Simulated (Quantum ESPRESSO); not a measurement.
# Moments of CrTe4Au from a parallel start, part 2 of 2

Does CrTe4Au keep a moment from a parallel start?

Quantum ESPRESSO 7.5; PBE with U = 3.5 eV on Cr d (ortho-atomic projectors); plane waves with GBRV 1.5 PBE potentials, no spin-orbit coupling.

So far, absolute magnetization (μB): step 2 (run 1, typed as ferro +) 4.64.

## 3. Run 2 (no spin polarisation)

Contents of pw.in:

```
&CONTROL
  calculation = 'scf'
  prefix = 'pwscf'
  outdir = './tmp'
  pseudo_dir = './pseudo'
  disk_io = 'nowf'
/
&SYSTEM
  ibrav = 0
  nat = 6
  ntyp = 3
  ecutwfc = 40
  ecutrho = 280
  nbnd = 34
  occupations = 'smearing'
  smearing = 'fd'
  degauss = 0.00734986
/
&ELECTRONS
  conv_thr = 1.2d-08
  electron_maxstep = 150
  mixing_beta = 0.3
/
ATOMIC_SPECIES
Cr     51.9961 cr_pbe_v1.5.uspp.F.UPF
Te    127.6000 te_pbe_v1.uspp.F.UPF
Au    196.9666 au_pbe_v1.uspp.F.UPF
CELL_PARAMETERS angstrom
   5.6078991734    0.0000000000    0.0000000000
   0.0000000000    4.0416428100    0.0000000000
  -0.1448778543    0.0000000000    7.5716833563
ATOMIC_POSITIONS crystal
Cr      0.0000000000    0.5000000000    0.5000000000
Te      0.7851446900    0.5000000000    0.1699953700
Te      0.7026852700    0.0000000000    0.6160597400
Te      0.2148553100    0.5000000000    0.8300046300
Te      0.2973147300    0.0000000000    0.3839402600
Au      0.0000000000    0.0000000000    0.0000000000
K_POINTS automatic
6 6 6 0 0 0
HUBBARD {ortho-atomic}
U Cr-3d 3.5000
```

Started as:

```
OMP_NUM_THREADS=1 mpirun -n 4 pw.x -nk 4 -in pw.in > pw.out
```

What it wrote:

```text
[banner, memory and clock lines left out]
Program PWSCF v.7.5 starts

     Message from routine setup:
     using ibrav=0 with symmetry is DISCOURAGED, use correct ibrav instead

     bravais-lattice index     =            0
     lattice parameter (alat)  =      10.5974  a.u.
     unit-cell volume          =    1158.1030 (a.u.)^3
     number of atoms/cell      =            6
     number of atomic types    =            3
     number of electrons       =        49.00
     number of Kohn-Sham states=           34
     kinetic-energy cutoff     =      40.0000  Ry
     charge density cutoff     =     280.0000  Ry
     scf convergence threshold =      1.2E-08
     mixing beta               =       0.3000
     number of iterations used =            8  plain     mixing
     Exchange-correlation= SLA  PW   PBE  PBE
                           (   1   4   3   4   0   0   0)
     Hubbard projectors: ortho-atomic
     Hubbard parameters of DFT+U (Dudarev formulation) in eV:
     U(Cr-3d) =  3.5000

     Internal variables: lda_plus_u =T, lda_plus_u_kind = 0

     Internal variables: orbital_resolved =F, hub_pot_fix =F, apply_U = F

     celldm(1)=  10.597394  celldm(2)=   0.000000  celldm(3)=   0.000000
     celldm(4)=   0.000000  celldm(5)=   0.000000  celldm(6)=   0.000000

     crystal axes: (cart. coord. in units of alat)
               a(1) = (   1.000000   0.000000   0.000000 )
               a(2) = (   0.000000   0.720705   0.000000 )
               a(3) = (  -0.025835   0.000000   1.350182 )

     reciprocal axes: (cart. coord. in units 2 pi/alat)
               b(1) = (  1.000000 -0.000000  0.019134 )
               b(2) = (  0.000000  1.387530 -0.000000 )
               b(3) = (  0.000000  0.000000  0.740641 )

     PseudoPot. # 1 for Cr read from file:
     cr_pbe_v1.5.uspp.F.UPF
     Pseudo is Ultrasoft + core correction, Zval = 14.0

     PseudoPot. # 2 for Te read from file:
     te_pbe_v1.uspp.F.UPF
     Pseudo is Ultrasoft + core correction, Zval =  6.0

     PseudoPot. # 3 for Au read from file:
     au_pbe_v1.uspp.F.UPF
     Pseudo is Ultrasoft + core correction, Zval = 11.0

     atomic species   valence    mass     pseudopotential
     Cr               14.00    51.99610     Cr( 1.00)
     Te                6.00   127.60000     Te( 1.00)
     Au               11.00   196.96660     Au( 1.00)

      4 Sym. Ops., with inversion, found

   Cartesian axes

     site n.     atom                  positions (alat units)
         1        Cr     tau(   1) = (  -0.0129173   0.3603527   0.6750909  )
         2        Te     tau(   2) = (   0.7807529   0.3603527   0.2295247  )
         3        Te     tau(   3) = (   0.6867696   0.0000000   0.8317926  )
         4        Te     tau(   4) = (   0.1934125   0.3603527   1.1206571  )
         5        Te     tau(   5) = (   0.2873958   0.0000000   0.5183891  )
         6        Au     tau(   6) = (   0.0000000   0.0000000   0.0000000  )

     number of k points=    80  Fermi-Dirac smearing, width (Ry)=  0.0073
                       cart. coord. in units 2pi/alat
        k(    1) = (   0.0000000   0.0000000   0.0000000), wk =   0.0092593
        k(    2) = (   0.0000000   0.0000000   0.1234402), wk =   0.0185185
        k(    3) = (   0.0000000   0.0000000   0.2468803), wk =   0.0185185
        k(    4) = (   0.0000000   0.0000000  -0.3703205), wk =   0.0092593
        k(    5) = (   0.0000000   0.2312549   0.0000000), wk =   0.0185185
        [... 75 further k-points ...]

     Dense  grid:    91599 G-vectors     FFT dimensions: (  60,  45,  80)

     Smooth grid:    39627 G-vectors     FFT dimensions: (  45,  32,  60)

     Initial potential from superposition of free atoms

     starting charge      47.9990, renormalised to      49.0000

     negative rho (up, down):  1.640E-03 0.000E+00

     STARTING HUBBARD OCCUPATIONS:

     =================== HUBBARD OCCUPATIONS ===================
     ------------------------ ATOM    1 ------------------------
     Tr[ns(  1)] =   3.40000
     [... lines left out ...]
     Number of occupied Hubbard levels =    3.4000

     Atomic wfc used for Hubbard projectors are orthogonalized

     Starting wfcs are   35 randomized atomic wfcs

     Self-consistent Calculation

     iteration #  1     ecut=    40.00 Ry     beta= 0.30
     Davidson diagonalization with overlap
     ethr =  1.00E-02,  avg # of iterations =  5.7

     =================== HUBBARD OCCUPATIONS ===================
     ------------------------ ATOM    1 ------------------------
     Tr[ns(  1)] =   9.26000
     [... lines left out ...]
     Number of occupied Hubbard levels =    9.2600

     total energy              =    -381.19355316 Ry
     estimated scf accuracy    <      33.91148273 Ry

     iteration #  2     ecut=    40.00 Ry     beta= 0.30
     Davidson diagonalization with overlap
     ethr =  1.00E-02,  avg # of iterations =  4.5

     negative rho (up, down):  1.683E-04 0.000E+00

     total energy              =    -394.79621711 Ry
     estimated scf accuracy    <      61.09400931 Ry

     [... further iterations left out ...]

     iteration # 40     ecut=    40.00 Ry     beta= 0.30
     Davidson diagonalization with overlap
     ethr =  3.38E-10,  avg # of iterations =  2.8

     negative rho (up, down):  1.344E-03 0.000E+00

     total energy              =    -396.19660485 Ry
     estimated scf accuracy    <       0.00000004 Ry

     iteration # 41     ecut=    40.00 Ry     beta= 0.30
     Davidson diagonalization with overlap
     ethr =  7.67E-11,  avg # of iterations =  2.1

     negative rho (up, down):  1.344E-03 0.000E+00

     End of self-consistent calculation

     =================== HUBBARD OCCUPATIONS ===================
     ------------------------ ATOM    1 ------------------------
     Tr[ns(  1)] =   4.62603
     [... lines left out ...]
     Number of occupied Hubbard levels =    4.6260
     [... lines left out ...]
     the Fermi energy is     6.9754 ev

!    total energy              =    -396.19660500 Ry
     estimated scf accuracy    <          9.5E-09 Ry
     smearing contrib. (-TS)   =      -0.00873166 Ry
     internal energy E=F+TS    =    -396.18787334 Ry

     The total energy is F=E-TS. E is the sum of the following terms:
     one-electron contribution =    -164.56859354 Ry
     hartree contribution      =     106.84891004 Ry
     xc contribution           =    -142.29477687 Ry
     ewald contribution        =    -196.35841819 Ry
     Hubbard energy            =       0.18500522 Ry

     convergence has been achieved in  41 iterations
```

The job ended after 3.8 min (4 MPI ranks of Arm Neoverse V1, shared host; peak memory 1.2 GiB).

Read from the output:

```
smearing term TS : 0.1188 eV
final state      : non-magnetic (no spin polarisation)
```

## 4. The states side by side

An order is kept where moments of 0.15 μB or more survive with the typed signs; meshes match where a doubled cell samples the same k points as the first cell.

Orders:

```
               start    final state  typed order kept  energy over the lowest (meV a seeded atom)  largest site moment (μB)  net moment (μB a cell of the first run)  mesh matched  CPU time (s)
             ferro +  ferromagnetic               yes                                           0                      3.51                                    3.093           yes         906.1
no spin polarisation   non-magnetic                 -                                        2805                         0                                        0           yes         904.6
```

## 5. The lowest state again, with its states saved

Edit pw.in of step 3 so:

```diff
@@ -5,3 +5,3 @@
   pseudo_dir = './pseudo'
-  disk_io = 'nowf'
+  disk_io = 'low'
 /
@@ -9,2 +9,3 @@
   ibrav = 0
+  celldm(1) = 8
   nat = 6
@@ -13,3 +14,3 @@
   ecutrho = 280
-  nbnd = 34
+  nbnd = 40
   occupations = 'smearing'
@@ -17,2 +18,6 @@
   degauss = 0.00734986
+  nspin = 2
+  starting_magnetization(1) = 0.2143
+  starting_magnetization(2) = 0
+  starting_magnetization(3) = 0
 /
@@ -27,6 +32,6 @@
 Au    196.9666 au_pbe_v1.uspp.F.UPF
-CELL_PARAMETERS angstrom
-   5.6078991734    0.0000000000    0.0000000000
-   0.0000000000    4.0416428100    0.0000000000
-  -0.1448778543    0.0000000000    7.5716833563
+CELL_PARAMETERS alat
+   1.3246741965302    0.0000000000000    0.0000000000000
+   0.0000000000000    0.9546997505579    0.0000000000000
+  -0.0342224332688    0.0000000000000    1.7885509807243
 ATOMIC_POSITIONS crystal
```

What it wrote:

```text
     [... lines left out ...]
Program PWSCF v.7.5 starts
     [... lines left out ...]
     number of atoms/cell      =            6
     [... lines left out ...]
     number of electrons       =        49.00
     number of Kohn-Sham states=           40
     kinetic-energy cutoff     =      40.0000  Ry
     charge density cutoff     =     280.0000  Ry
     scf convergence threshold =      1.2E-08
     [... lines left out ...]
      4 Sym. Ops., with inversion, found
     [... lines left out ...]
     number of k points=    80  Fermi-Dirac smearing, width (Ry)=  0.0073
     [... lines left out ...]
     iteration # 18     ecut=    40.00 Ry     beta= 0.30
     [... lines left out ...]
     Magnetic moment per site  (integrated on atomic sphere of radius R)
     atom   1 (R=0.268)  charge= 12.5200  magn=  3.5101
     atom   2 (R=0.262)  charge=  3.0928  magn= -0.0711
     atom   3 (R=0.262)  charge=  3.0964  magn= -0.1397
     atom   4 (R=0.262)  charge=  3.0928  magn= -0.0711
     atom   5 (R=0.262)  charge=  3.0964  magn= -0.1397
     atom   6 (R=0.262)  charge=  8.8618  magn=  0.0025
     [... lines left out ...]
     Tr[ns(  1)] (up, down, total) =   4.16553  0.36151  4.52704
     [... lines left out ...]
     the Fermi energy is     7.3749 ev
!    total energy              =    -396.40278386 Ry
     estimated scf accuracy    <          4.0E-09 Ry
     smearing contrib. (-TS)   =      -0.00303856 Ry
     [... lines left out ...]
     total magnetization       =     3.09 Bohr mag/cell
     absolute magnetization    =     4.64 Bohr mag/cell
     convergence has been achieved in  18 iterations
```

Wall time 4.2 min (4 MPI ranks); peak memory 1.6 GiB.

This step gave:

* smearing term TS: 0.04134 eV
* magnetization: 3.093 μB
* absolute magnetization: 4.641 μB
* final state: ferromagnetic
* largest moment: 3.510 μB

## 6. Another way to count moments

projwfc.x projects the saved states on orthogonalised atomic orbitals of the pseudopotential files.

What it wrote:

```text
[banner, memory and clock lines left out]
Program PROJWFC v.7.5 starts

     [... lines left out ...]
     IMPORTANT: XC functional enforced from input :
     Exchange-correlation= PBE
                           (   1   4   3   4   0   0   0)
     Any further DFT definition will be discarded
     Please, verify this is what you really want

     G-vector sticks info

     negative rho (up, down):  0.000E+00 3.870E-03

     Gaussian broadening (read from input): ngauss,degauss=   0    0.010000

     Calling projwave ....

  Problem Sizes
  natomwfc =           35
  nbnd     =           40
  nkstot   =          160
  npwx     =         4976
  nkb      =           95

     Atomic states used for projection
     (read from pseudopotential files):

     state #   1: atom   1 (Cr ), wfc  1 (l=0 m= 1)
     state #   2: atom   1 (Cr ), wfc  2 (l=1 m= 1)
     state #   3: atom   1 (Cr ), wfc  2 (l=1 m= 2)
     state #   4: atom   1 (Cr ), wfc  2 (l=1 m= 3)
     state #   5: atom   1 (Cr ), wfc  3 (l=0 m= 1)
     state #   6: atom   1 (Cr ), wfc  4 (l=2 m= 1)
     state #   7: atom   1 (Cr ), wfc  4 (l=2 m= 2)
     state #   8: atom   1 (Cr ), wfc  4 (l=2 m= 3)
     state #   9: atom   1 (Cr ), wfc  4 (l=2 m= 4)
     state #  10: atom   1 (Cr ), wfc  4 (l=2 m= 5)
     state #  11: atom   2 (Te ), wfc  1 (l=0 m= 1)
     state #  12: atom   2 (Te ), wfc  2 (l=1 m= 1)
     state #  13: atom   2 (Te ), wfc  2 (l=1 m= 2)
     state #  14: atom   2 (Te ), wfc  2 (l=1 m= 3)
     state #  15: atom   3 (Te ), wfc  1 (l=0 m= 1)
     state #  16: atom   3 (Te ), wfc  2 (l=1 m= 1)
     state #  17: atom   3 (Te ), wfc  2 (l=1 m= 2)
     state #  18: atom   3 (Te ), wfc  2 (l=1 m= 3)
     state #  19: atom   4 (Te ), wfc  1 (l=0 m= 1)
     state #  20: atom   4 (Te ), wfc  2 (l=1 m= 1)
     state #  21: atom   4 (Te ), wfc  2 (l=1 m= 2)
     state #  22: atom   4 (Te ), wfc  2 (l=1 m= 3)
     state #  23: atom   5 (Te ), wfc  1 (l=0 m= 1)
     state #  24: atom   5 (Te ), wfc  2 (l=1 m= 1)
     state #  25: atom   5 (Te ), wfc  2 (l=1 m= 2)
     state #  26: atom   5 (Te ), wfc  2 (l=1 m= 3)
     state #  27: atom   6 (Au ), wfc  1 (l=2 m= 1)
     state #  28: atom   6 (Au ), wfc  1 (l=2 m= 2)
     state #  29: atom   6 (Au ), wfc  1 (l=2 m= 3)
     state #  30: atom   6 (Au ), wfc  1 (l=2 m= 4)
     state #  31: atom   6 (Au ), wfc  1 (l=2 m= 5)
     state #  32: atom   6 (Au ), wfc  2 (l=0 m= 1)
     state #  33: atom   6 (Au ), wfc  3 (l=1 m= 1)
     state #  34: atom   6 (Au ), wfc  3 (l=1 m= 2)
     state #  35: atom   6 (Au ), wfc  3 (l=1 m= 3)

 [... projections of the bands left out ...]

Lowdin Charges:

     Atom #   1: total charge =  13.0787, s =  2.5543, p =  5.9973, d =  4.5270,
                 spin up      =   8.4759, s =  1.3114,
                 spin up      =   8.4759, p =  2.9990, pz=  0.9996, px=  0.9996, py=  0.9997,
                 spin up      =   8.4759, d =  4.1655, dz2=  0.7680, dxz=  0.8273, dyz=  0.9145, dx2-y2=  0.9617, dxy=  0.6939,
                 spin down    =   4.6028, s =  1.2429,
                 spin down    =   4.6028, p =  2.9983, pz=  0.9994, px=  0.9994, py=  0.9995,
                 spin down    =   4.6028, d =  0.3615, dz2=  0.0997, dxz=  0.0716, dyz=  0.0371, dx2-y2=  0.0243, dxy=  0.1287,
                 polarization =   3.8731, s =  0.0685, p =  0.0006, d =  3.8040,
     Atom #   2: total charge =   5.7725, s =  1.6886, p =  4.0840, d =  0.0000,
                 spin up      =   2.8166, s =  0.8430,
                 spin up      =   2.8166, p =  1.9736, pz=  0.6545, px=  0.6899, py=  0.6291,
                 spin up      =   2.8166, d =  0.0000, dz2=  0.0000, dxz=  0.0000, dyz=  0.0000, dx2-y2=  0.0000, dxy=  0.0000,
                 spin down    =   2.9559, s =  0.8455,
                 spin down    =   2.9559, p =  2.1104, pz=  0.7429, px=  0.7372, py=  0.6303,
                 spin down    =   2.9559, d =  0.0000, dz2=  0.0000, dxz=  0.0000, dyz=  0.0000, dx2-y2=  0.0000, dxy=  0.0000,
                 polarization =  -0.1393, s = -0.0025, p = -0.1368, d =  0.0000,
     Atom #   3: total charge =   6.0932, s =  1.8497, p =  4.2435, d =  0.0000,
                 spin up      =   2.9014, s =  0.9245,
                 spin up      =   2.9014, p =  1.9769, pz=  0.6623, px=  0.6041, py=  0.7105,
                 spin up      =   2.9014, d =  0.0000, dz2=  0.0000, dxz=  0.0000, dyz=  0.0000, dx2-y2=  0.0000, dxy=  0.0000,
                 spin down    =   3.1917, s =  0.9252,
                 spin down    =   3.1917, p =  2.2666, pz=  0.7293, px=  0.6697, py=  0.8676,
                 spin down    =   3.1917, d =  0.0000, dz2=  0.0000, dxz=  0.0000, dyz=  0.0000, dx2-y2=  0.0000, dxy=  0.0000,
                 polarization =  -0.2903, s = -0.0006, p = -0.2897, d =  0.0000,
     Atom #   4: total charge =   5.7725, s =  1.6886, p =  4.0840, d =  0.0000,
                 spin up      =   2.8166, s =  0.8430,
                 spin up      =   2.8166, p =  1.9736, pz=  0.6545, px=  0.6899, py=  0.6291,
                 spin up      =   2.8166, d =  0.0000, dz2=  0.0000, dxz=  0.0000, dyz=  0.0000, dx2-y2=  0.0000, dxy=  0.0000,
                 spin down    =   2.9559, s =  0.8455,
                 spin down    =   2.9559, p =  2.1104, pz=  0.7429, px=  0.7372, py=  0.6303,
                 spin down    =   2.9559, d =  0.0000, dz2=  0.0000, dxz=  0.0000, dyz=  0.0000, dx2-y2=  0.0000, dxy=  0.0000,
                 polarization =  -0.1393, s = -0.0025, p = -0.1368, d =  0.0000,
     Atom #   5: total charge =   6.0932, s =  1.8497, p =  4.2435, d =  0.0000,
                 spin up      =   2.9014, s =  0.9245,
                 spin up      =   2.9014, p =  1.9769, pz=  0.6623, px=  0.6041, py=  0.7105,
                 spin up      =   2.9014, d =  0.0000, dz2=  0.0000, dxz=  0.0000, dyz=  0.0000, dx2-y2=  0.0000, dxy=  0.0000,
                 spin down    =   3.1917, s =  0.9252,
                 spin down    =   3.1917, p =  2.2666, pz=  0.7293, px=  0.6697, py=  0.8676,
                 spin down    =   3.1917, d =  0.0000, dz2=  0.0000, dxz=  0.0000, dyz=  0.0000, dx2-y2=  0.0000, dxy=  0.0000,
                 polarization =  -0.2903, s = -0.0006, p = -0.2897, d =  0.0000,
     Atom #   6: total charge =  11.8560, s =  0.9132, p =  1.3556, d =  9.5872,
                 spin up      =   5.9277, s =  0.4612,
                 spin up      =   5.9277, p =  0.6723, pz=  0.2430, px=  0.1951, py=  0.2342,
                 spin up      =   5.9277, d =  4.7942, dz2=  0.9849, dxz=  0.9756, dyz=  0.9186, dx2-y2=  0.9847, dxy=  0.9304,
                 spin down    =   5.9284, s =  0.4520,
                 spin down    =   5.9284, p =  0.6833, pz=  0.2431, px=  0.2060, py=  0.2343,
                 spin down    =   5.9284, d =  4.7930, dz2=  0.9883, dxz=  0.9754, dyz=  0.9160, dx2-y2=  0.9851, dxy=  0.9282,
                 polarization =  -0.0007, s =  0.0092, p = -0.0111, d =  0.0012,
     Spilling Parameter:   0.0068
```

Run time: 4 s. Hardware: 4 MPI ranks; peak memory 0.36 GiB.

| atom | moment in the sphere (μB) | Löwdin moment (μB) | Löwdin charge (e) |
| --- | --- | --- | --- |
| Cr1 | 3.510 | 3.873 | 13.079 |
| Te2 | -0.071 | -0.139 | 5.772 |
| Te3 | -0.140 | -0.290 | 6.093 |
| Te4 | -0.071 | -0.139 | 5.772 |
| Te5 | -0.140 | -0.290 | 6.093 |
| Au6 | 0.003 | -0.001 | 11.856 |

## 7. Occupations of the corrected shells in the lowest state

Occupations of the Hubbard shells:

```
block  type  shell  spin  electrons             occupation numbers
    1    Cr     3d    up      4.166  0.624 0.650 0.958 0.961 0.972
    1    Cr     3d  down     0.3615  0.018 0.018 0.026 0.148 0.151
```

## 8. What came out

| Property | Result |
| --- | --- |
| state found | ferromagnetic (from ferro +) |
| largest site moment | 3.51 μB |
| state without moments (under the same U) | 2805 meV a seeded atom higher |

**Reading.** Under a U the spinless run pays the Hubbard penalty of a partly filled shell, so its energy overstates what forming the moments gains. The largest moment reads 3.51 μB in the sphere and 3.87 μB by Löwdin projection; a site moment hangs on how space is shared out. No opposed start was run, so this says nothing of the order that the crystal takes. Energies are free energies at an electronic temperature of 1160 K, which lowers moments and differences where the moments are itinerant.

[Logs and program files are shortened in this print: banners, set-up blocks, solver, clock and traceback lines can be left out without a mark of their own.]

[Logs are printed without paths, hosts, clocks, repeated set-up lines and the standing remarks that a program may print on its own settings, such as how far it seeks lower states.]

[Hosts, paths, dates, database ids (printed as entryN), source tags and the programs' standing remarks are cut or masked in the printed files.]

[Where a cell is said to come from a database of computed structures, the database is the Materials Project.]
